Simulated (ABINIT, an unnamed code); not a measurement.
## How the form of the self-energy moves the gap of KIO3 (R3)

Aim: compare treatments of exchange, screening and correlation for the gap of KIO3 (R3).

Method: PBEsol and many-body steps on it, plane waves, in ABINIT 10.8.3.

Most raw output is cut from this account.

**1. The structure**

It takes space group R3 (No. 146, trigonal). Conventional cell: a = 6.310 Å, b = 6.310 Å, c = 8.037 Å, α = 90.00°, β = 90.00°, γ = 120.00°. Nearest to K lie 12 O at 2.99 to 3.54 Å. Nearest to I lie 3 O at 1.84 Å. Nearest to O lie 2 I at 1.84 to 2.72 Å and 4 K at 2.99 to 3.54 Å. Farther neighbours and most contacts between anions are not listed.

The cell and positions are those that the Materials Project relaxed with its own functionals (PBE, PBE+U or r2SCAN), kept fixed. Spin-orbit coupling is left out unless a step names it.

**2. Empty states on the mesh, 2×2×2 mesh, 183 bands**

This step: ABINIT 10.8.3; DFT, PBEsol, plane waves, norm-conserving pseudopotentials.

The sums over transitions need many empty states on a uniform mesh; this step solves for them.

run.abi reads:

```
acell 3*1.0 Angstrom
rprim 
  3.155098949409 1.821597227778 2.678999402088
  -3.155098949409 1.821597227778 2.678999402088
  0.000000000000 -3.643194455506 2.678999402123
ntypat 3
znucl 19 53 8
natom 5
typat 1 2 3 3 3
xred 
  0.505789000000 0.505789000000 0.505789000000
  0.004742000000 0.004742000000 0.004742000000
  0.599984000000 0.035378000000 0.057337000000
  0.035378000000 0.057337000000 0.599984000000
  0.057337000000 0.599984000000 0.035378000000
pp_dirpath "pseudos"
pseudos "K.upf, I.upf, O.upf"
ecut 36
ngkpt 2 2 2
nshiftk 1
shiftk 0 0 0
kptopt 1
chksymbreak 0
iscf -2
irdden 1
istwfk *1
nband 183
nbdbuf 16
tolwfr 1e-09
nstep 60
prtvol 0
indata_prefix "in"
outdata_prefix "out"
tmpdata_prefix "tmp"
```

Started as:

```console
$ OMP_NUM_THREADS=1 mpirun -n 4 abinit run.abi > log
```

Elapsed: 39 s, on 4 MPI ranks of Arm Neoverse V2, shared host; peak memory 0.41 GiB; 2.6 min of CPU time.

Numbers from this step:

* gap: 2.457 eV
* k of the valence top: 0.5, 0.5, 0.5
* k of the conduction bottom: 0.5, 0.5, 0.5
* least direct gap: 2.457 eV
* k points computed: 4
* lowest point of the top converged band, above the valence top: 72.8705 eV

On this mesh the gap is 2.457 eV.

The density comes from a self-consistent run that is not shown.

**3. Screening, 2×2×2 mesh, 78 bands, screening to 114.3 eV**

The RPA dielectric matrix is built and inverted for each q.

This step: RPA screening on PBEsol, plane waves, norm-conserving pseudopotentials.

run.abi: that of step 2 with these lines changed.

```diff
@@ -23,10 +23,11 @@
 chksymbreak 0
-iscf -2
-irdden 1
 istwfk *1
-nband 183
-nbdbuf 16
-tolwfr 1e-09
-nstep 60
-prtvol 0
+occopt 1
+irdwfk 1
+optdriver 3
+nband 78
+ecuteps 4.2
+inclvkb 2
+awtr 1
+symchi 1
 indata_prefix "in"
```

The job ended after 8.9 s (4 MPI ranks; peak memory 0.69 GiB; 35 s of CPU time).

This step gave:

| Property | Result |
| --- | --- |
| ε∞ with local fields, on this mesh, along the program's q direction | 4.286 |
| the same without local fields | 5.071 |
| plasma frequency | 22.53 eV |
| plane waves in the screening matrix | 251 |

Local fields lower ε∞ by 15 %. On a Γ-centred mesh this coarse the value itself is usually too large, while a short band sum pulls it down.

**4. G0W0, Godby-Needs plasmon pole**

The self-energy is evaluated for the states that the input lists, and the levels follow from it, in one-shot runs by the linearised quasiparticle equation.

This step: G0W0 on PBEsol, plane waves, norm-conserving pseudopotentials.

run.abi: that of step 3 with these lines changed.

```diff
@@ -26,8 +26,17 @@
 irdwfk 1
-optdriver 3
+optdriver 4
 nband 78
+gwcalctyp 0
+ecutsigx 36
+symsigma 1
+nkptgw 2
+kptgw 
+  0.5000000000 0.5000000000 0.5000000000
+  0.0000000000 0.0000000000 0.0000000000
+bdgw 
+  16 19
+  15 20
 ecuteps 4.2
-inclvkb 2
-awtr 1
-symchi 1
+irdscr 1
+ppmodel 1
 indata_prefix "in"
```

Elapsed: 4.9 s, on 4 MPI ranks; peak memory 0.48 GiB; 19 s of CPU time.

This step gave:

```
G0W0 gap on the points computed              : 4.195 eV
starting gap on the mesh                     : 2.457 eV
k of the valence top                         : 0.5, 0.5, 0.5
k of the conduction bottom                   : 0.5, 0.5, 0.5
Z at the valence top                         : 0.785
Z at the conduction bottom                   : 0.811
least direct G0W0 gap on the computed points : 4.195 eV
```

The gap on the mesh goes from 2.46 eV to 4.20 eV, a correction of +1.74 eV.

**5. G0W0, Engel-Farid plasmon pole**

run.abi: that of step 4 with these lines changed.

```diff
@@ -40,3 +40,3 @@
 irdscr 1
-ppmodel 1
+ppmodel 4
 indata_prefix "in"
```

It took 3.8 s on 4 MPI ranks; peak memory 0.59 GiB; 15 s of CPU time.

This step gave:

```
G0W0 gap on the points computed              : 4.203 eV
starting gap on the mesh                     : 2.457 eV
k of the valence top                         : 0.5, 0.5, 0.5
k of the conduction bottom                   : 0.5, 0.5, 0.5
Z at the valence top                         : 0.794
Z at the conduction bottom                   : 0.819
least direct G0W0 gap on the computed points : 4.203 eV
```

Against G0W0 in ABINIT (2×2×2 mesh, 78 bands, screening to 114.3 eV, Godby-Needs plasmon pole), the gap moves by +0.008 eV.

**6. G0W0, von der Linden-Horsch plasmon pole**

run.abi: that of step 5 with these lines changed.

```diff
@@ -40,3 +40,3 @@
 irdscr 1
-ppmodel 4
+ppmodel 3
 indata_prefix "in"
```

Run time: 3.8 s. Hardware: 4 MPI ranks; peak memory 0.59 GiB; 15 s of CPU time.

Numbers from this step:

| Quantity | Value |
| --- | --- |
| G0W0 gap on the points computed | 4.316 eV |
| starting gap on the mesh | 2.457 eV |
| k of the valence top | 0.5, 0.5, 0.5 |
| k of the conduction bottom | 0.5, 0.5, 0.5 |
| least direct G0W0 gap on the computed points | 4.316 eV |

Against G0W0 in ABINIT (2×2×2 mesh, 78 bands, screening to 114.3 eV, Godby-Needs plasmon pole), the gap moves by +0.121 eV.

**7. One-shot COHSEX**

This step: one-shot COHSEX on PBEsol, plane waves, norm-conserving pseudopotentials.

run.abi: that of step 6 with these lines changed.

```diff
@@ -28,3 +28,3 @@
 nband 78
-gwcalctyp 0
+gwcalctyp 7
 ecutsigx 36
@@ -40,3 +40,2 @@
 irdscr 1
-ppmodel 3
 indata_prefix "in"
```

The job ended after 2.9 s (4 MPI ranks; peak memory 0.16 GiB).

This step gave:

| Property | Result |
| --- | --- |
| quasiparticle gap on the points computed | 4.983 eV |
| starting gap on the mesh | 2.457 eV |
| k of the valence top | 0.5, 0.5, 0.5 |
| k of the conduction bottom | 0.5, 0.5, 0.5 |
| least direct quasiparticle gap on the computed points | 4.983 eV |

Against G0W0 in ABINIT (2×2×2 mesh, 78 bands, screening to 114.3 eV, Godby-Needs plasmon pole), the gap moves by +0.788 eV.

**8. One-shot Hartree-Fock**

This step: one-shot Hartree-Fock on PBEsol, plane waves, norm-conserving pseudopotentials.

run.abi: that of step 7 with these lines changed.

```diff
@@ -27,4 +27,4 @@
 optdriver 4
-nband 78
-gwcalctyp 7
+nband 21
+gwcalctyp 5
 ecutsigx 36
@@ -38,4 +38,4 @@
   15 20
-ecuteps 4.2
-irdscr 1
+ixc_sigma 40
+fftgw 31
 indata_prefix "in"
```

Elapsed: 2.8 s, on 4 MPI ranks; peak memory 0.14 GiB.

Numbers from this step:

| Item | Value |
| --- | --- |
| quasiparticle gap on the points computed | 10.15 eV |
| starting gap on the mesh | 2.457 eV |
| k of the valence top | 0.5, 0.5, 0.5 |
| k of the conduction bottom | 0.5, 0.5, 0.5 |
| least direct quasiparticle gap on the computed points | 10.15 eV |

Against G0W0 in ABINIT (2×2×2 mesh, 78 bands, screening to 114.3 eV, Godby-Needs plasmon pole), the gap moves by +5.957 eV.

**9. Screening, 2×2×2 mesh, 78 bands, screening to 114.3 eV**

This step: RPA screening on PBEsol, plane waves, norm-conserving pseudopotentials.

run.abi: that of step 8 with these lines changed.

```diff
@@ -26,16 +26,14 @@
 irdwfk 1
-optdriver 4
-nband 21
-gwcalctyp 5
-ecutsigx 36
-symsigma 1
-nkptgw 2
-kptgw 
-  0.5000000000 0.5000000000 0.5000000000
-  0.0000000000 0.0000000000 0.0000000000
-bdgw 
-  16 19
-  15 20
-ixc_sigma 40
-fftgw 31
+optdriver 3
+nband 78
+ecuteps 4.2
+inclvkb 2
+awtr 1
+symchi 1
+gwcalctyp 2
+nfreqre 16
+freqremax 40 eV
+nfreqim 8
+spmeth 1
+nomegasf 120
 indata_prefix "in"
```

Wall time 11 s (4 MPI ranks); peak memory 1.1 GiB.

This step gave:

| Item | Value |
| --- | --- |
| ε∞ with local fields, on this mesh, along the program's q direction | 4.308 |
| the same without local fields | 5.102 |
| plasma frequency | 22.53 eV |
| plane waves in the screening matrix | 251 |

**10. G0W0, contour deformation**

This step: G0W0 on PBEsol, plane waves, norm-conserving pseudopotentials.

run.abi: that of step 9 with these lines changed.

```diff
@@ -26,14 +26,16 @@
 irdwfk 1
-optdriver 3
+optdriver 4
 nband 78
+gwcalctyp 2
+ecutsigx 36
+symsigma 1
+nkptgw 2
+kptgw 
+  0.5000000000 0.5000000000 0.5000000000
+  0.0000000000 0.0000000000 0.0000000000
+bdgw 
+  16 19
+  15 20
 ecuteps 4.2
-inclvkb 2
-awtr 1
-symchi 1
-gwcalctyp 2
-nfreqre 16
-freqremax 40 eV
-nfreqim 8
-spmeth 1
-nomegasf 120
+irdscr 1
 indata_prefix "in"
```

It took 4.4 s on 4 MPI ranks; peak memory 0.64 GiB; 17 s of CPU time.

Numbers from this step:

```
G0W0 gap on the points computed              : 4.132 eV
starting gap on the mesh                     : 2.457 eV
k of the valence top                         : 0.5, 0.5, 0.5
k of the conduction bottom                   : 0.5, 0.5, 0.5
least direct G0W0 gap on the computed points : 4.132 eV
```

Against G0W0 in ABINIT (2×2×2 mesh, 78 bands, screening to 114.3 eV, Godby-Needs plasmon pole), the gap moves by −0.063 eV.

**11. The runs together**

Times are wall times on 4 MPI ranks of Arm Neoverse V2, shared host, good to a factor of about two. A run's time includes the screening step that it read.

```csv
run,mesh,bands,screening cutoff (eV),DFT gap (eV),gap on the mesh (eV),direct (eV),ε∞ used,time
"G0W0, Godby-Needs plasmon pole",2×2×2,78,114.3,2.457,4.195,4.195,4.29,14 s
"G0W0, Engel-Farid plasmon pole",2×2×2,78,114.3,2.457,4.203,4.203,4.29,13 s
"G0W0, von der Linden-Horsch plasmon pole",2×2×2,78,114.3,2.457,4.316,4.316,4.29,13 s
one-shot COHSEX,2×2×2,78,114.3,2.457,4.983,4.983,4.29,12 s
one-shot Hartree-Fock,2×2×2,-,-,2.457,10.152,10.152,-,2.8 s
"G0W0, contour deformation",2×2×2,78,114.3,2.457,4.132,4.132,4.31,15 s
```

**12. Results**

```
G0W0, Godby-Needs plasmon pole           : 4.195 eV
G0W0, Engel-Farid plasmon pole           : 4.203 eV
G0W0, von der Linden-Horsch plasmon pole : 4.316 eV
one-shot COHSEX                          : 4.983 eV
one-shot Hartree-Fock                    : 10.152 eV
G0W0, contour deformation                : 4.132 eV
known limits                             : not at the basis limit; no spin-orbit coupling; coarse k mesh
```

What this shows: G0W0, Engel-Farid plasmon pole: +0.008 eV against G0W0, Godby-Needs plasmon pole. G0W0, von der Linden-Horsch plasmon pole: +0.121 eV against G0W0, Godby-Needs plasmon pole. One-shot COHSEX: +0.788 eV against G0W0, Godby-Needs plasmon pole. One-shot Hartree-Fock: +5.957 eV against G0W0, Godby-Needs plasmon pole. G0W0, contour deformation: −0.063 eV against G0W0, Godby-Needs plasmon pole. Bare exchange alone opens the gap to 10.15 eV; against G0W0, correlation takes back 5.96 eV. Static COHSEX lies above G0W0: it lacks the factor Z and overstates the Coulomb hole of the filled states. Bands and cutoff are finite, so the gap is not at the basis limit. The miss can reach some tenths of an eV and take either sign; the mesh is an error of its own. In the G0W0 runs levels were corrected at 2 k points alone, so a gap called «on the mesh» is the least over those, and an edge elsewhere would be missed. The 2×2×2 mesh is coarse for this cell, which bears on the long-range parts of exchange and screening. The many-body steps are scalar-relativistic: spin-orbit coupling is not in them.

[Paths, hosts, dates, memory and timing lines, banners, echoed tables and standing remarks are left out of the program output.]

[Logs are printed without paths, hosts, clocks, repeated set-up lines and the standing remarks that a program may print on its own settings, such as how far it seeks lower states.]

[Runs of the session that timed out or met a known fault of the program may be left out.]

[Hosts, paths, dates, database ids (printed as entryN), source tags and the programs' standing remarks are cut or masked in the printed files.]

[G0W0 gaps are taken among the corrected bands and points alone; a level outside them can change the order at an edge.]

[Where the unnamed code stands beside ABINIT at settings called matched, ABINIT's density can come from a denser mesh and the files from another edition; pairs whose starting gaps differed by over 0.03 eV were left out, so agreement reads better than it is.]
